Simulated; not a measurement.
**CoSi (P2_13) under biaxial strain in the (001) plane**

Aim: how do the optical modes of CoSi (P2_13) shift and split under this strain?

Main program and level: unnamed code; DFT PBEsol, scalar-relativistic, plane waves, PAW; PAW set soft_1.

Most raw output is cut from this account.

The database entry behind the starting cell differs from later determinations by our own check (0.1 to 0.3 % short, probably kX units), so it need not match the best structure at ambient conditions.

### 1. Starting point

It takes space group P2_13 (No. 198, cubic). Conventional cell: a = 4.438 Å, b = 4.438 Å, c = 4.438 Å, α = 90.00°, β = 90.00°, γ = 90.00°. Nearest to Si lie 7 Co at 2.28 to 2.47 Å. Nearest to Co lie 7 Si at 2.28 to 2.47 Å. Farther neighbours are not listed.

### 2. Bringing the structure to rest

Harmonic phonons are second derivatives at a point where the forces vanish, and they are wanted at zero stress, so atoms and cell are relaxed first.

input.yaml reads:

```yaml
crystal:
  lattice:
    - [4.438, 0.0, 0.0]
    - [0.0, 4.438, 0.0]
    - [0.0, 0.0, 4.438]
  atoms:
    - { symbol: Si, position: [0.843, 0.843, 0.843] }
    - { symbol: Si, position: [0.657, 0.157, 0.343] }
    - { symbol: Si, position: [0.343, 0.657, 0.157] }
    - { symbol: Si, position: [0.157, 0.343, 0.657] }
    - { symbol: Co, position: [0.14, 0.14, 0.14] }
    - { symbol: Co, position: [0.36, 0.86, 0.64] }
    - { symbol: Co, position: [0.64, 0.36, 0.86] }
    - { symbol: Co, position: [0.86, 0.64, 0.36] }
kpoints:
  mp_grid: { grid: [8, 8, 8] }
hamiltonian:
  xc: pbesol
  pseudopotentials: { kind: paw, paw: { folder: soft_1 }, xc_functional: pbe }
scf:
  occupations: { method: gaussian, width: 0.1 }
output:
  forces: true
  stress: true
  eigenvalues: true
relax:
  adjacent_minimum: "off"
  f_tol: 0.005
  max_steps: 80
  cell: { stress_tol: 0.05 }
```

Launch:

```sh
> dft run input.yaml --threads 4 --pin off --max-ram 16384MiB --backend cpu --events-out ev --progress --plain --runs-dir out
```

The job ended after 33 s (4 threads of Arm Neoverse V1, shared host; peak memory 0.49 GiB).

This run has no spin polarisation, although Co can carry a moment.

Step by step:

```csv
step,energy less that of the first step (eV),largest force component (eV/Å),pressure (GPa),volume (Å³)
1,0.0000,0.1316,-7.14,87.41
2,-0.0635,0.1281,-3.17,85.75
3,-0.0911,0.0517,0.83,84.16
4,-0.0932,0.0180,0.33,84.28
5,-0.0934,0.0026,0.01,84.37
6*,-0.0920,0.0026,0.01,84.37
```

Relaxation steps marked * repeat the geometry before them on a plane-wave basis chosen anew for their cell, so energy and pressure can jump there.

The run keeps the 12 symmetry operations that it works with, so distortions that break them were not tested.

```csv
"conventional cell, symmetrised",before,after,change
a (Å),4.438,4.386,-1.2 %
b (Å),4.438,4.386,-1.2 %
c (Å),4.438,4.386,-1.2 %
volume (Å³/atom),10.93,10.55,-3.5 %
```

The atoms that moved most (Å, as changes of fractional coordinates times the final cell):

```csv
atom,dx,dy,dz,length
Co7,0.025,-0.025,-0.025,0.043
Co8,-0.025,0.025,-0.025,0.043
Co6,-0.025,-0.025,0.025,0.043
Co5,0.025,0.025,0.025,0.043
```

This step gave:

```
pressure          : 0.007028 GPa
volume per atom   : 10.55 Å³
gap on the k-mesh : 0 eV
```

In this step the volume went from 10.93 to 10.55 Å³/atom.

### 3. Tight relaxation

Phonons need small forces and stress, so the relaxation is finished with tight tolerances on 8×8×8 k points.

input.yaml reads:

```yaml
crystal:
  lattice:
    - [4.3859411178, 0.0, 0.0]
    - [0.0, 4.3859411178, 0.0]
    - [0.0, 0.0, 4.3859411178]
  atoms:
    - { symbol: Si, position: [0.8433285269, 0.8433285269, 0.8433285269] }
    - { symbol: Si, position: [0.6566714731, 0.1566714731, 0.3433285269] }
    - { symbol: Si, position: [0.3433285269, 0.6566714731, 0.1566714731] }
    - { symbol: Si, position: [0.1566714731, 0.3433285269, 0.6566714731] }
    - { symbol: Co, position: [0.145644453, 0.145644453, 0.145644453] }
    - { symbol: Co, position: [0.354355547, 0.854355547, 0.645644453] }
    - { symbol: Co, position: [0.645644453, 0.354355547, 0.854355547] }
    - { symbol: Co, position: [0.854355547, 0.645644453, 0.354355547] }
kpoints:
  mp_grid: { grid: [8, 8, 8] }
hamiltonian:
  xc: pbesol
  pseudopotentials: { kind: paw, paw: { folder: soft_1 }, xc_functional: pbe }
scf:
  occupations: { method: methfessel_paxton, width: 0.2 }
output:
  forces: true
  stress: true
  eigenvalues: true
relax:
  adjacent_minimum: "off"
  f_tol: 0.001
  max_steps: 60
  cell: { stress_tol: 0.01 }
```

Wall time 22 s (4 threads); peak memory 0.48 GiB.

Little changed from the start: no atom moved by 0.005 Å and no cell edge by 0.1 %.

This step gave:

| Item | Value |
| --- | --- |
| pressure | -5.00e-4 GPa |
| volume per atom | 10.54 Å³ |

The largest force component left is 0.044 meV/Å and the pressure is -0.001 GPa, within the tolerances set. The cell now holds 10.54 Å³/atom.

### 4. Zone-centre response at rest

Phonons follow from the second derivative of the energy, found here by linear response.

The modes at rest are the reference of the series.

input.yaml, the sections that differ from step 3:

```yaml
crystal:
  lattice:
    - [4.3857580508, 0.0, 0.0]
    - [0.0, 4.3857580508, 0.0]
    - [0.0, 0.0, 4.3857580508]
  atoms:
    - { symbol: Si, position: [0.8432709372, 0.8432709372, 0.8432709372] }
    - { symbol: Si, position: [0.6567290628, 0.1567290628, 0.3432709372] }
    - { symbol: Si, position: [0.3432709372, 0.6567290628, 0.1567290628] }
    - { symbol: Si, position: [0.1567290628, 0.3432709372, 0.6567290628] }
    - { symbol: Co, position: [0.1456707251, 0.1456707251, 0.1456707251] }
    - { symbol: Co, position: [0.3543292749, 0.8543292749, 0.6456707251] }
    - { symbol: Co, position: [0.6456707251, 0.3543292749, 0.8543292749] }
    - { symbol: Co, position: [0.8543292749, 0.6456707251, 0.3543292749] }
output:
  eigenvalues: true
phonons:
  method: dfpt
# kpoints, hamiltonian, scf: as in step 3
# relax: removed
```

Wall time 2.2 min (4 threads); peak memory 3.5 GiB; 8.6 min of CPU time.

Numbers from this step:

```yaml
sum_rule_residual_before_enforcement: 2.99e-5 eV/Å²
point_group: 23
highest_optical_mode_at_the_zone_centre_no_lo_to_term: 437.3 cm⁻¹
lowest_optical_zone_centre_mode: 200.2 cm⁻¹
```

Patterns of degenerate modes are one choice out of their space. The modes at Γ (shares of kinetic energy by element, %):

```csv
mode,frequency (cm⁻¹),symmetry,Si %,Co %
1,0.0,acoustic,32,68
2,0.0,acoustic,32,68
3,0.0,acoustic,32,68
4,200.2,A,0,100
5,217.7,E,30,70
6,217.7,E,30,70
7,234.7,T,22,78
8,234.7,T,22,78
9,234.7,T,22,78
10,256.2,T,9,91
11,256.2,T,9,91
12,256.2,T,9,91
13,322.9,T,64,36
14,322.9,T,64,36
15,322.9,T,64,36
16,326.1,E,70,30
17,326.1,E,70,30
18,367.0,T,87,13
19,367.0,T,87,13
20,367.0,T,87,13
21,374.4,A,100,0
22,437.3,T,86,14
23,437.3,T,86,14
24,437.3,T,86,14
```

Displacements in mode 4 (200.2 cm⁻¹), the largest set to 1:
```
Si1 -0.07 -0.07 -0.07
Si2  0.07  0.07 -0.07
Si3 -0.07  0.07  0.07
Si4  0.07 -0.07  0.07
Co5 -1.00 -1.00 -1.00
Co6  1.00  1.00 -1.00
Co7 -1.00  1.00  1.00
Co8  1.00 -1.00  1.00
```

Displacements in mode 19 (367.0 cm⁻¹), the largest set to 1:
```
Si1  1.00 -0.53 -0.46
Si2 -0.01  0.47  0.64
Si3 -0.98 -0.65 -0.34
Si4  0.03  0.35  0.53
Co5  0.17  0.07 -0.23
Co6 -0.20  0.06  0.14
Co7 -0.19  0.03 -0.23
Co8  0.19  0.02  0.14
```

Before it was imposed, the acoustic sum rule was missed by 3.0e-5 eV/Å². Small misses are needed for a sound result but don't prove that mesh and cutoff are converged. The lowest optical mode is real, 200 cm⁻¹.

### 5. A member of the series: biaxial strain of +4 % in the (001) plane

The cell takes a biaxial strain of +4 % in the (001) plane. The strained lengths are held, while the rest of the cell and the atoms relax.

input.yaml reads:

```yaml
crystal:
  lattice:
    - [4.5611883728, 0.0, 0.0]
    - [0.0, 4.5611883728, 0.0]
    - [0.0, 0.0, 4.293189714]
  atoms:
    - { symbol: Si, position: [0.8417334737, 0.8421731985, 0.8445309839] }
    - { symbol: Si, position: [0.6582665263, 0.1578268015, 0.3445309839] }
    - { symbol: Si, position: [0.3417334737, 0.6578268015, 0.1554690161] }
    - { symbol: Si, position: [0.1582665263, 0.3421731985, 0.6554690161] }
    - { symbol: Co, position: [0.1426955097, 0.1437103723, 0.1444968813] }
    - { symbol: Co, position: [0.3573044903, 0.8562896277, 0.6444968813] }
    - { symbol: Co, position: [0.6426955097, 0.3562896277, 0.8555031187] }
    - { symbol: Co, position: [0.8573044903, 0.6437103723, 0.3555031187] }
kpoints:
  mp_grid: { grid: [8, 8, 8] }
hamiltonian:
  xc: pbesol
  pseudopotentials: { kind: paw, paw: { folder: soft_1 }, xc_functional: pbe }
scf:
  occupations: { method: methfessel_paxton, width: 0.2 }
output:
  forces: true
  stress: true
  eigenvalues: true
relax:
  adjacent_minimum: "off"
  f_tol: 0.001
  max_steps: 60
  cell: { stress_tol: 0.01, fix: [a, b, gamma] }
```

Wall time 91 s (4 threads); peak memory 0.71 GiB.

Relaxation path:

```csv
step,energy less that of the first step (eV),largest force component (eV/Å),pressure (GPa),volume (Å³)
1,0.0000,0.0447,-11.24,89.32
2,-0.0041,0.0405,-10.49,89.02
3,-0.0060,0.0163,-9.68,88.73
4,-0.0063,0.0021,-9.66,88.76
5,-0.0063,0.0001,-9.66,88.76
6*,-0.0060,0.0001,-9.66,88.76
```

Relaxation steps marked * repeat the geometry before them on a plane-wave basis chosen anew for their cell, so energy and pressure can jump there.

The run keeps the 4 symmetry operations that it works with, so distortions that break them were not tested.

```csv
cell as run,before,after,change
a (Å),4.561,4.561,-0.0 %
b (Å),4.561,4.561,-0.0 %
c (Å),4.293,4.266,-0.6 %
volume (Å³/atom),11.16,11.09,-0.6 %
```

This step gave:

```yaml
pressure: -9.661 GPa
volume_per_atom: 11.09 Å³
```

The largest force component left is 0.13 meV/Å.

For the pressure, step 3 gave -5.0e-4 GPa; this run, with relaxing cell and atoms and strain 4 %, gives -9.66 GPa.

### 6. Modes of this member: biaxial strain of +4 % in the (001) plane

The zone-centre modes follow for biaxial strain of +4 % in the (001) plane.

input.yaml, the sections that differ from step 5:

```yaml
crystal:
  lattice:
    - [4.5611883728, 0.0, 0.0]
    - [0.0, 4.5611883728, 0.0]
    - [0.0, 0.0, 4.2663891125]
  atoms:
    - { symbol: Si, position: [0.8413123183, 0.841517943, 0.8450361224] }
    - { symbol: Si, position: [0.6586876817, 0.158482057, 0.3450361224] }
    - { symbol: Si, position: [0.3413123183, 0.658482057, 0.1549638776] }
    - { symbol: Si, position: [0.1586876817, 0.341517943, 0.6549638776] }
    - { symbol: Co, position: [0.1410743704, 0.1426354003, 0.1438105695] }
    - { symbol: Co, position: [0.3589256296, 0.8573645997, 0.6438105695] }
    - { symbol: Co, position: [0.6410743704, 0.3573645997, 0.8561894305] }
    - { symbol: Co, position: [0.8589256296, 0.6426354003, 0.3561894305] }
output:
  eigenvalues: true
phonons:
  method: dfpt
# kpoints, hamiltonian, scf: as in step 5
# relax: removed
```

Run time: 4.7 min. Hardware: 4 threads; peak memory 3.7 GiB; 18 min of CPU time.

Numbers from this step:

| Item | Value |
| --- | --- |
| sum-rule residual before enforcement | 3.90e-5 eV/Å² |
| point group | 222 |
| highest optical mode at the zone centre (no LO-TO term) | 425.9 cm⁻¹ |
| lowest optical zone-centre mode | 158.0 cm⁻¹ |

Patterns of degenerate modes are one choice out of their space. The modes at Γ (shares of kinetic energy by element, %):

```csv
mode,frequency (cm⁻¹),symmetry,Si %,Co %
1,0.0,acoustic,32,68
2,0.0,acoustic,32,68
3,0.0,acoustic,32,68
4,158.0,A,6,94
5,189.5,A,38,62
6,209.7,B1,16,84
7,211.0,B2,22,78
8,220.6,B3,21,79
9,221.6,A,17,83
10,228.2,B3,2,98
11,236.9,B2,25,75
12,237.7,B1,17,83
13,271.5,B1,68,32
14,277.1,B2,46,54
15,277.8,A,75,25
16,297.5,A,75,25
17,310.1,B3,74,26
18,322.2,B2,89,11
19,327.5,B3,91,9
20,345.4,B1,83,17
21,371.7,A,90,10
22,407.0,B3,80,20
23,418.9,B1,85,15
24,425.9,B2,86,14
```

Displacements in mode 4 (158.0 cm⁻¹), the largest set to 1:
```
Si1 -0.09  0.45  0.00
Si2  0.09 -0.45  0.00
Si3 -0.09 -0.45  0.00
Si4  0.09  0.45  0.00
Co5  1.00  0.74  0.41
Co6 -1.00 -0.74  0.41
Co7  1.00 -0.74 -0.41
Co8 -1.00  0.74 -0.41
```

Displacements in mode 16 (297.5 cm⁻¹), the largest set to 1:
```
Si1 -0.90 -1.00  0.43
Si2  0.90  1.00  0.43
Si3 -0.90  1.00 -0.43
Si4  0.90 -1.00 -0.43
Co5  0.02 -0.10  0.56
Co6 -0.02  0.10  0.56
Co7  0.02  0.10 -0.56
Co8 -0.02 -0.10 -0.56
```

The lowest optical mode is real, 158 cm⁻¹, and the highest lies at 425.9 cm⁻¹.

### 7. Relaxation of a member: biaxial strain of -4 % in the (001) plane

The cell takes a biaxial strain of -4 % in the (001) plane. The strained lengths are held, while the rest of the cell and the atoms relax.

input.yaml reads:

```yaml
crystal:
  lattice:
    - [4.2103277288, 0.0, 0.0]
    - [0.0, 4.2103277288, 0.0]
    - [0.0, 0.0, 4.5030856157]
  atoms:
    - { symbol: Si, position: [0.8454526309, 0.843758296, 0.8424060927] }
    - { symbol: Si, position: [0.6545473691, 0.156241704, 0.3424060927] }
    - { symbol: Si, position: [0.3454526309, 0.656241704, 0.1575939073] }
    - { symbol: Si, position: [0.1545473691, 0.343758296, 0.6575939073] }
    - { symbol: Co, position: [0.1463824665, 0.1466304188, 0.1453891216] }
    - { symbol: Co, position: [0.3536175335, 0.8533695812, 0.6453891216] }
    - { symbol: Co, position: [0.6463824665, 0.3533695812, 0.8546108784] }
    - { symbol: Co, position: [0.8536175335, 0.6466304188, 0.3546108784] }
kpoints:
  mp_grid: { grid: [8, 8, 8] }
hamiltonian:
  xc: pbesol
  pseudopotentials: { kind: paw, paw: { folder: soft_1 }, xc_functional: pbe }
scf:
  occupations: { method: methfessel_paxton, width: 0.2 }
output:
  forces: true
  stress: true
  eigenvalues: true
relax:
  adjacent_minimum: "off"
  f_tol: 0.001
  max_steps: 60
  cell: { stress_tol: 0.01, fix: [a, b, gamma] }
```

The job ended after 84 s (4 threads; peak memory 0.67 GiB).

Step by step:

```csv
step,energy less that of the first step (eV),largest force component (eV/Å),pressure (GPa),volume (Å³)
1,0.0000,0.0427,16.60,79.83
2,-0.0066,0.0274,15.40,80.17
3,-0.0098,0.0102,13.91,80.61
4,-0.0099,0.0030,13.78,80.66
5,-0.0099,0.0001,13.78,80.66
6*,-0.0103,0.0001,13.78,80.66
```

Relaxation steps marked * repeat the geometry before them on a plane-wave basis chosen anew for their cell, so energy and pressure can jump there.

Forces are held to the 4 operations that the run works with; a distortion that breaks them can't arise in this run.

```csv
"conventional cell, symmetrised",before,after,change
a (Å),4.210,4.210,+0.0 %
b (Å),4.210,4.210,+0.0 %
c (Å),4.503,4.550,+1.0 %
volume (Å³/atom),9.98,10.08,+1.0 %
```

This step gave:

```yaml
pressure: 13.78 GPa
volume_per_atom: 10.08 Å³
```

The largest force component left is 0.13 meV/Å.

Between step 5 and this run (strain -4 %) the value for the pressure moves from -9.66 GPa to 13.8 GPa.

### 8. Modes of this member: biaxial strain of -4 % in the (001) plane

The zone-centre modes follow for biaxial strain of -4 % in the (001) plane.

input.yaml, the sections that differ from step 7:

```yaml
crystal:
  lattice:
    - [4.2103277288, 0.0, 0.0]
    - [0.0, 4.2103277288, 0.0]
    - [0.0, 0.0, 4.5501668293]
  atoms:
    - { symbol: Si, position: [0.8464061255, 0.8438265277, 0.8421792259] }
    - { symbol: Si, position: [0.6535938745, 0.1561734723, 0.3421792259] }
    - { symbol: Si, position: [0.3464061255, 0.6561734723, 0.1578207741] }
    - { symbol: Si, position: [0.1535938745, 0.3438265277, 0.6578207741] }
    - { symbol: Co, position: [0.1461215117, 0.1468645457, 0.144922974] }
    - { symbol: Co, position: [0.3538784883, 0.8531354543, 0.644922974] }
    - { symbol: Co, position: [0.6461215117, 0.3531354543, 0.855077026] }
    - { symbol: Co, position: [0.8538784883, 0.6468645457, 0.355077026] }
output:
  eigenvalues: true
phonons:
  method: dfpt
# kpoints, hamiltonian, scf: as in step 7
# relax: removed
```

The job ended after 4.2 min (4 threads; peak memory 3.4 GiB; 16 min of CPU time).

Numbers from this step:

```yaml
sum_rule_residual_before_enforcement: 1.93e-5 eV/Å²
highest_optical_mode_at_the_zone_centre_no_lo_to_term: 495.9 cm⁻¹
lowest_optical_zone_centre_mode: 196.2 cm⁻¹
```

Patterns of degenerate modes are one choice out of their space. The modes at Γ (shares of kinetic energy by element, %):

```csv
mode,frequency (cm⁻¹),symmetry,Si %,Co %
1,0.0,acoustic,32,68
2,0.0,acoustic,32,68
3,0.0,acoustic,32,68
4,196.2,A,28,72
5,228.6,A,8,92
6,234.9,B2,13,87
7,238.1,B1,34,66
8,247.1,B3,11,89
9,253.5,A,27,73
10,272.4,B1,17,83
11,273.1,B3,17,83
12,284.7,B2,25,75
13,314.4,B1,53,47
14,323.6,A,75,25
15,346.1,B2,68,32
16,357.9,B3,85,15
17,380.9,A,68,32
18,401.0,B2,79,21
19,408.2,B3,73,27
20,422.1,A,93,7
21,425.5,B1,80,20
22,480.7,B3,82,18
23,481.5,B2,83,17
24,495.9,B1,83,17
```

The lowest optical mode is real, 196 cm⁻¹, and the highest lies at 495.9 cm⁻¹.

### 9. All members side by side

The members are set side by side, also those not shown above.

Stress is positive in compression; energies are extrapolated to zero smearing, and E0 is that at rest; the edges not held and the atoms are relaxed in each cell; all runs use 8×8×8 k points and Methfessel-Paxton smearing of 0.2 eV. State of the crystal along the series:

```csv
strain (%),in-plane stress (GPa),free strain along [001] (%),E - E0 (meV/atom)
-4,20.68,3.749,51.69
-3,14.97,2.675,28.36
-2,9.597,1.703,12.28
-1,4.602,0.8162,2.993
0,-5.00e-4,0,0
1,-4.207,-0.7553,2.809
2,-8.02,-1.457,10.92
3,-11.45,-2.111,23.86
4,-14.49,-2.722,41.14
```

Optical modes are counted from below at rest and tracked from member to member by their patterns, and modes that stay within 0.3 cm⁻¹ of each other stand once; labels, where given, are those at rest, then, where named, those of the strained cell; the 10 lowest of 21 levels; the edges not held and the atoms are relaxed in each cell; all runs use 8×8×8 k points and Methfessel-Paxton smearing of 0.2 eV. Optical modes along the series:

```csv
strain (%),optical mode 1 A (cm⁻¹),optical mode 2 E to A single part (cm⁻¹),optical mode 3 E to A single part (cm⁻¹),optical mode 4 T single part (cm⁻¹),optical mode 5 T single part (cm⁻¹),optical mode 6 T single part (cm⁻¹),optical mode 7 T single part (cm⁻¹),optical mode 8 T single part (cm⁻¹),optical mode 9 T single part (cm⁻¹),optical mode 10 T single part (cm⁻¹)
-4,196.2,253.5,228.6,247.1,234.9,238.1,284.7,272.4,273.1,346.1
-3,201.3,244.1,225.3,247.1,236.6,238.8,278.2,269.1,267.3,345.5
-2,205,234.8,221,244.7,237.2,238.3,270.9,265.4,262.7,342.2
-1,205.5,226,217.6,240.3,236.7,236.9,263.4,261.1,259.3,334.4
0,200.2,217.7,217.7,234.7,234.7,234.7,256.2,256.2,256.2,322.9
1,191.5,210,219.3,228.6,231,232,250,250.4,252.8,310
2,181.1,202.9,220.7,222.5,225.2,228.8,245.1,243.7,248.5,296.8
3,169.8,196.1,221.6,216.6,217.9,225.2,241.2,236.1,243.3,283.8
4,158,189.5,221.6,211,209.7,220.6,237.7,228.2,236.9,271.5
```

Value and slope at zero strain of a cubic (a lower polynomial where under five rows exist) through the rows within 2 % of rest. Slopes at rest:

```csv
mode,frequency (cm⁻¹),shift per percent of strain (cm⁻¹),shift per GPa of compressive stress (cm⁻¹)
optical mode 1 A,200.3,-7.36,1.67
optical mode 2 E to A single part,217.7,-7.96,1.81
optical mode 3 E to A single part,217.7,1.17,-0.27
optical mode 4 T single part,234.7,-5.94,1.35
optical mode 5 T single part,234.7,-2.8,0.64
optical mode 6 T single part,234.7,-2.46,0.56
optical mode 7 T single part,256.2,-6.77,1.54
optical mode 8 T single part,256.2,-5.31,1.21
optical mode 9 T single part,256.2,-3.18,0.72
optical mode 10 T single part,323,-12.47,2.83
optical mode 11 T single part,323,-12.32,2.8
optical mode 12 T single part,322.9,0.68,-0.16
optical mode 13 E to A single part,326.2,-13.29,3.02
optical mode 14 E to A single part,326,-2.65,0.6
```

### 10. Results

| Quantity | Value |
| --- | --- |
| members | 9 |
| highest optical mode at the zone centre (no LO-TO term), at rest | 437.3 cm⁻¹ |
| biaxial modulus in the (001) plane | 440 GPa |
| optical mode 11 T single part, shift per percent | -12.32 cm⁻¹ |
| optical mode 12 T single part, shift per percent | 0.68 cm⁻¹ |
| optical mode 13 E to A single part, shift per percent | -13.29 cm⁻¹ |
| optical mode 14 E to A single part, shift per percent | -2.65 cm⁻¹ |

In words: The stress changes by 4.40 GPa for each percent, a biaxial modulus of 440 GPa in the (001) plane. For each percent the free edge responds with -0.78 %. The strain lowers the symmetry: the level at 437.3 cm⁻¹ splits, into 495.9, 481.5 and 480.7 cm⁻¹ at -4 %. Within 2 % of rest several modes bend away from a straight line, so single slopes hold only near rest. The fastest shift in the table of slopes is -13.3 cm⁻¹ for each percent (optical mode 13 E to A single part), or 3.0 cm⁻¹ for each GPa of compressive stress. For small strain, the measured shift of a line that Raman or infrared light can see, divided by its slope, estimates the stress, if the state of stress is of this kind. These are harmonic frequencies at zero temperature: anharmonic shifts, linewidths and thermal expansion are left out. With no gap, or one that is small against the smearing, the frequencies hang on the k mesh and the smearing, most of all near Kohn anomalies. The runs are without spin polarisation, although Co often carries a moment. The PAW files were made for PBE; the program adapts parts of them to the functional of the run, but their partial waves stay those of PBE, an approximation that was not tested in this session. Only the zone centre was solved, so an instability at another wavevector cannot show here.

[Logs are printed without paths, hosts, clocks, repeated set-up lines and the standing remarks that a program may print on its own settings, such as how far it seeks lower states.]

[Hosts, paths, dates, database ids (printed as entryN), source tags and the programs' standing remarks are cut or masked in the printed files.]
